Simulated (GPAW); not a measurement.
# Optical response of CdO (Monteponite)

Aim: the dielectric function of CdO (Monteponite), and the optical constants that follow from it.

Method: DFT, PBE, plane-wave PAW (GPAW data sets), scalar-relativistic, RPA, optical limit, in GPAW 26.7.0.

## (1) Starting point

Symmetry: Fm-3m, No. 225, cubic system. Conventional cell: a = 4.699 Å, b = 4.699 Å, c = 4.699 Å, α = 90.00°, β = 90.00°, γ = 90.00°. Nearest to Cd lie 6 O at 2.35 Å. Nearest to O lie 6 Cd at 2.35 Å. Farther neighbours and most contacts between anions are not listed.

## (2) Ground state

The self-consistent density comes first; it also tells whether there is a gap, which decides the occupations and the need for a Drude term.

This step: DFT, PBE, plane-wave PAW (GPAW data sets), scalar-relativistic, ground state (GPAW 26.7.0).

File gs.py:

```python
from ase import Atoms
from ase.dft.bandgap import bandgap
from gpaw import GPAW, PW, FermiDirac

atoms = Atoms(['Cd', 'O'],
              cell=[[0.000000000000, 2.349500000000, 2.349500000000],
                    [2.349500000000, 0.000000000000, 2.349500000000],
                    [2.349500000000, 2.349500000000, 0.000000000000]],
              scaled_positions=[[0.000000000000, 0.000000000000, 0.000000000000],
                                [0.500000000000, 0.500000000000, 0.500000000000]],
              pbc=[True, True, True])
atoms.calc = GPAW(mode=PW(500), xc='PBE', kpts={'size': (8, 8, 8), 'gamma': True},
                  occupations=FermiDirac(0.05), maxiter=150, txt='gs.txt')
print('energy (eV)', atoms.get_potential_energy())
print('Fermi level (eV)', atoms.calc.get_fermi_level())
print('valence electrons', atoms.calc.get_number_of_electrons())
print('gap (eV)', bandgap(atoms.calc, output=None)[0])
print('direct gap (eV)', bandgap(atoms.calc, direct=True, output=None)[0])
atoms.calc.write('gs.gpw')
```

Started as:

```bash
$ OMP_NUM_THREADS=1 python gs.py
```

Numbers of over 12 decimals in the logs are rounded to 6 here.

Log:

```text
__  _  _
 | _ |_)|_||  |
 |__||  | ||/\| - 26.7.0

Versions:
  Python: 3.12.14
  ASE:    3.29.0
  Numpy:  2.5.5
  Scipy:  1.18.1
  Libxc:  7.0.0

Input parameters:
  mode=PW(ecut=500.0),
  kpts=MonkhorstPack(size=(8, 8, 8), gamma=True),
  maxiter=150,
  occupations=Occupations(name='fermi-dirac', width=0.05, fixmagmom=False),
  xc=XC(name='PBE')

Diagonalizing LCAO Hamiltonian
Converting LCAO to pw mode

               O

       Cd

Atoms  # Å, Bohr magnetons
|   | symbol |        x |        y |        z |    initial magnetic moments |
| 0 |     Cd | 0.000000 | 0.000000 | 0.000000 | ( 0.0000,  0.0000,  0.0000) |
| 1 |      O | 2.349500 | 2.349500 | 2.349500 | ( 0.0000,  0.0000,  0.0000) |

Unit cell  # Å
| periodic |        x |        y |        z |  lengths |    angles |
|      yes | 0.000000 | 2.349500 | 2.349500 | 3.322695 | 60.000000 |
|      yes | 2.349500 | 0.000000 | 2.349500 | 3.322695 | 60.000000 |
|      yes | 2.349500 | 2.349500 | 0.000000 | 3.322695 | 60.000000 |

Number of symmetries: 48
Symmetry operations  # r_c * U_cc + t_c -> r_c
|    | kind |            matrix            |
|  0 |  σ   |  1, 0, 0,  1, 0,-1,  1,-1, 0 |
|  1 |  C2  |  1, 0, 0,  1,-1, 0,  1, 0,-1 |
|  2 |  E   |  1, 0, 0,  0, 1, 0,  0, 0, 1 |
|  3 |  σ   |  1, 0, 0,  0, 0, 1,  0, 1, 0 |
|  4 |  C4  |  1, 0,-1,  1, 0, 0,  1,-1, 0 |
|  5 |  S6  |  1, 0,-1,  1,-1, 0,  1, 0, 0 |
|  6 |  σ   |  1, 0,-1,  0, 1,-1,  0, 0,-1 |
|  7 |  C3  |  1, 0,-1,  0, 0,-1,  0, 1,-1 |
|  8 |  S6  |  1,-1, 0,  1, 0, 0,  1, 0,-1 |
|  9 |  C4  |  1,-1, 0,  1, 0,-1,  1, 0, 0 |
| 10 |  C3  |  1,-1, 0,  0,-1, 1,  0,-1, 0 |
| 11 |  σ   |  1,-1, 0,  0,-1, 0,  0,-1, 1 |
| 12 |  σ   |  0, 1, 0,  1, 0, 0,  0, 0, 1 |
| 13 |  C4  |  0, 1, 0,  0, 1,-1, -1, 1, 0 |
| 14 |  C3  |  0, 1, 0,  0, 0, 1,  1, 0, 0 |
| 15 |  S6  |  0, 1, 0, -1, 1, 0,  0, 1,-1 |
| 16 |  C2  |  0, 1,-1,  1, 0,-1,  0, 0,-1 |
| 17 |  σ   |  0, 1,-1,  0, 1, 0, -1, 1, 0 |
| 18 |  S4  |  0, 1,-1,  0, 0,-1,  1, 0,-1 |
| 19 |  C4  |  0, 1,-1, -1, 1, 0,  0, 1, 0 |
| 20 |  C3  |  0, 0, 1,  1, 0, 0,  0, 1, 0 |
| 21 |  σ   |  0, 0, 1,  0, 1, 0,  1, 0, 0 |
| 22 |  S6  |  0, 0, 1,  0,-1, 1, -1, 0, 1 |
| 23 |  C4  |  0, 0, 1, -1, 0, 1,  0,-1, 1 |
| 24 |  S4  |  0, 0,-1,  1, 0,-1,  0, 1,-1 |
| 25 |  C3  |  0, 0,-1,  0, 1,-1,  1, 0,-1 |
| 26 |  C2  |  0, 0,-1,  0,-1, 0, -1, 0, 0 |
| 27 |  S6  |  0, 0,-1, -1, 0, 0,  0,-1, 0 |
| 28 |  S4  |  0,-1, 1,  1,-1, 0,  0,-1, 0 |
| 29 |  C4  |  0,-1, 1,  0, 0, 1, -1, 0, 1 |
| 30 |  C2  |  0,-1, 1,  0,-1, 0,  1,-1, 0 |
| 31 |  σ   |  0,-1, 1, -1, 0, 1,  0, 0, 1 |
| 32 |  C3  |  0,-1, 0,  1,-1, 0,  0,-1, 1 |
| 33 |  S6  |  0,-1, 0,  0, 0,-1, -1, 0, 0 |
| 34 |  S4  |  0,-1, 0,  0,-1, 1,  1,-1, 0 |
| 35 |  C2  |  0,-1, 0, -1, 0, 0,  0, 0,-1 |
| 36 |  C2  | -1, 1, 0,  0, 1, 0,  0, 1,-1 |
| 37 |  S6  | -1, 1, 0,  0, 1,-1,  0, 1, 0 |
| 38 |  S4  | -1, 1, 0, -1, 0, 1, -1, 0, 0 |
| 39 |  C3  | -1, 1, 0, -1, 0, 0, -1, 0, 1 |
| 40 |  S6  | -1, 0, 1,  0, 0, 1,  0,-1, 1 |
| 41 |  C2  | -1, 0, 1,  0,-1, 1,  0, 0, 1 |
| 42 |  C3  | -1, 0, 1, -1, 1, 0, -1, 0, 0 |
| 43 |  S4  | -1, 0, 1, -1, 0, 0, -1, 1, 0 |
| 44 |  C2  | -1, 0, 0,  0, 0,-1,  0,-1, 0 |
| 45 |  i   | -1, 0, 0,  0,-1, 0,  0, 0,-1 |
| 46 |  σ   | -1, 0, 0, -1, 1, 0, -1, 0, 1 |
| 47 |  C2  | -1, 0, 0, -1, 0, 1, -1, 1, 0 |

BZ-sampling:
  Number of BZ points: 512
  Number of IBZ points: 29

  Monkhorst-Pack size: [8, 8, 8]
  Monkhorst-Pack shift: [0.0625, 0.0625, 0.0625]

K-points  # in reciprocal-cell coordinates
|     |                                coordinates |     weight |
|   0 | (  0.00000000,   0.00000000,   0.00000000) | 0.00195312 |
|   1 | (  0.12500000,   0.12500000,   0.00000000) | 0.01171875 |
|   2 | (  0.12500000,   0.12500000,   0.12500000) | 0.01562500 |
|   3 | (  0.25000000,   0.12500000,   0.12500000) | 0.02343750 |
|   4 | (  0.25000000,   0.25000000,   0.00000000) | 0.01171875 |
|   5 | (  0.25000000,   0.25000000,   0.12500000) | 0.04687500 |
|   6 | (  0.25000000,   0.25000000,   0.25000000) | 0.01562500 |
|   7 | (  0.37500000,   0.25000000,  -0.37500000) | 0.04687500 |
|   8 | (  0.37500000,   0.25000000,   0.12500000) | 0.04687500 |
|   9 | (  0.37500000,   0.25000000,   0.25000000) | 0.04687500 |
| ... |                                            |            |
|  28 | (  0.50000000,   0.50000000,   0.50000000) | 0.00781250 |

Plane wave coefficients: 684
Cutoff: 500.0 eV

Spin-components: 1 (collinear spins)
Bands:           13
Projectors:      11
Spin-degeneracy: 2
Datatype:        complex128

Parallelization:
  kpt:    1
  domain: 1
  band:   1

Density:
  Valence electrons: 18.0
  Components: 1
  Grid points: [18 18 18]
  Charge: 0.0  # |e|

Potential:
  Grid points: [18 18 18]

species:
  Cd:
    name:    Cadmium
    id:
    Z:       48.0
    valence: 12
    core:    36
    charge:  0.0  # [|e|]
    compensation charges:
      type: gauss
      rc: 0.38  # [Å]
      lmax: 2
    cutoffs:
      filter: 2.12  # [Å]
      core: 2.62  # [Å]
    projectors
    | kind |    occ | energy [eV] | rcut [Å] |
    |   5s |  2.000 |      -5.655 |    1.191 |
    |   5p |  0.000 |      -1.186 |    1.228 |
    |   4d | 10.000 |     -11.739 |    1.164 |
    |    s |        |      21.556 |    1.191 |
    |    p |        |      26.026 |    1.228 |
    |    d |        |      15.473 |    1.164 |

    Using partial waves for Cd as LCAO basis

  O:
    name:    Oxygen
    id:
    Z:       8.0
    valence: 6
    core:    2
    charge:  0.0  # [|e|]
    compensation charges:
      type: gauss
      rc: 0.21  # [Å]
      lmax: 2
    cutoffs:
      filter: 1.17  # [Å]
      core: 0.83  # [Å]
    projectors
    | kind |    occ | energy [eV] | rcut [Å] |
    |   2s |  2.000 |     -23.961 |    0.688 |
    |   2p |  4.000 |      -9.029 |    0.598 |
    |    s |        |       3.251 |    0.688 |
    |    p |        |      18.182 |    0.598 |
    |    d |        |       0.000 |    0.619 |

    Using partial waves for O as LCAO basis

Reference energy: -154213.970638  # eV

eigensolver:
  PPCG
  Converge bands: occupied
  niter=2

density mixing:
  MSR1-Mixer
  Pratt-step length: 0.05
  Maximum mixing coefficient: 0.75
  Old densities: 10
  SVD Regularization: 0.005
  Good broyden scale: 1.0
  Trust region scale: 1.0
  Backstep threshold: 4.0
  History deletion threshold: 6.0
  Fourier metric: weight=20.0, sigma=0.015

occupation numbers:
  Fermi-Dirac:
    width: 0.0500  # eV

poisson solver:
  ecut: 4000.0  # eV

xc functional:
  name: PBE with 2 nearest neighbor stencil

convergence criteria:
- Maximum [total energy] change in last 3 cyles: 0.0005 eV / valence electron
- Maximum integral of absolute [dens]ity change: 0.0001 electrons / valence electron
- Maximum integral of absolute [eigenst]ate change: 4e-08 eV^2 / valence electron
maximum number of iterations: 150

SCF iterations
|iter     |      energy | eigst |  dens |
|iter:   1||   -9.373684 | -0.61 |       |
|iter:   2||   -8.875461 | -1.94 | -0.96 |
|iter:   3||   -7.741592 | -0.75 | -1.01 |
|iter:   4||   -7.725893 | -3.20 | -1.52 |
|iter:   5||   -7.719970 | -3.40 | -1.76 |
|iter:   6||   -7.720057c| -5.04 | -2.96 |
|iter:   7||   -7.720079c| -6.29 | -3.32 |
|iter:   8||   -7.720079c| -8.00c| -4.36c|

Converged in 8 steps
SCF loop duration: 4.147 s (0.518 s/step)
Energy contributions relative to reference atoms: (reference = -154213.970638)

Energy contributions:
  Kinetic:          26.274572
  Coulomb:         -22.495867
  Zero:              0.026462
  External:          0.000000
  Xc:              -11.524788
  Entropy:          -0.000916
  Spinorbit:         0.000000
  ----------------------------
  Free energy:      -7.720537
  Extrapolated:     -7.720079

dipole moment: (-15.258581, -15.258581, -15.258581)  # |e|*Ang

Fermi level: 6.567
Eigenvalues  # (at kpt = [0.000, 0.000, 0.000])
| band index |      eig [eV] | occ [0-2] |
|          0 |       -11.014 |     2.000 |
|        ... |               |           |
|          2 |        -0.238 |     2.000 |
|          3 |        -0.238 |     2.000 |
|          4 |         0.059 |     2.000 |
|          5 |         0.059 |     2.000 |
|          6 |         5.025 |     2.000 |
|          7 |         5.026 |     2.000 |
|          8 |         5.026 |     2.000 |
|          9 |         5.961 |     2.000 |
|         10 |        23.422 |     0.000 |
|         11 |        23.423 |     0.000 |
|         12 |        23.423 |     0.000 |

No gap
No difference between direct/indirect transitions

--- standard output ---
energy (eV) -7.720079
Fermi level (eV) 6.566872
valence electrons 18.0
gap (eV) 0.0
direct gap (eV) 0.0
```

Run time: 5.6 s. Hardware: 1 thread of Arm Neoverse V2, shared host; peak memory 0.13 GiB.

This step gave:

```
energy       : -7.720 eV
Fermi energy : 6.567 eV
electrons    : 18
```

There are states at the Fermi level within the smearing, so the occupations stay smeared and the carriers get a Drude term.

## (3) Bands for the response

The response needs many more empty bands than the density does.

This step: DFT, PBE, plane-wave PAW (GPAW data sets), scalar-relativistic, bands at fixed density (GPAW 26.7.0).

File nscf.py:

```python
from ase.dft.bandgap import bandgap
from gpaw import GPAW, FermiDirac

calc = GPAW('gs.gpw').fixed_density(kpts={'size': (13, 13, 13), 'gamma': True}, nbands=30, convergence={'bands': 24},
                                    occupations=FermiDirac(0.05), txt='nscf.txt')
print('gap (eV)', bandgap(calc, output=None)[0])
print('direct gap (eV)', bandgap(calc, direct=True, output=None)[0])
print('top band over the Fermi level (eV)', min(calc.get_eigenvalues(kpt=k)[23] for k in range(len(calc.get_ibz_k_points()))) - calc.get_fermi_level())
calc.write('full.gpw', mode='all')
```

Started as:

```bash
$ OMP_NUM_THREADS=1 python nscf.py
```

Log:

```text
Diagonalizing LCAO Hamiltonian
Converting LCAO to pw mode
convergence criteria:
- Maximum integral of absolute [eigenst]ate change: 4e-08 eV^2 / valence electron
maximum number of iterations: 150

SCF iterations
|iter     |      energy | eigst |  dens |
|iter:   1||             | +3.12 |       |
|iter:   2||             | +1.22 |       |
|iter:   3||             | -0.90 |       |
|iter:   4||             | -2.25 |       |
|iter:   5||             | -3.80 |       |
|iter:   6||             | -4.96 |       |
|iter:   7||             | -6.40 |       |
|iter:   8||             | -7.20 |       |
|iter:   9||             | -7.74c|       |
SCF steps: 9
  __  _  _
 | _ |_)|_||  |
 |__||  | ||/\| - 26.7.0

Versions:
  Python: 3.12.14
  ASE:    3.29.0
  Numpy:  2.5.5
  Scipy:  1.18.1
  Libxc:  7.0.0

Input parameters:
  mode=PW(ecut=500.0),
  convergence={'bands': 24},
  gpts=array([18, 18, 18]),
  kpts=MonkhorstPack(size=(13, 13, 13), gamma=True),
  maxiter=150,
  nbands=30,
  occupations=Occupations(name='fermi-dirac', width=0.05, fixmagmom=False),
  parallel={},
  xc=XC(name='PBE')

--- standard output ---
gap (eV) 0.0
direct gap (eV) 0.0
top band over the Fermi level (eV) 33.741893
```

The job ended after 27 s (1 thread; peak memory 0.17 GiB).

[end of part 1 of 2]

[Machine, clock and banner lines and Python warnings are left out of the logs.]

[Logs are printed without paths, hosts, clocks, repeated set-up lines and the standing remarks that a program may print on its own settings, such as how far it seeks lower states.]

[Hosts, paths, dates, database ids (printed as entryN), source tags and the programs' standing remarks are cut or masked in the printed files.]
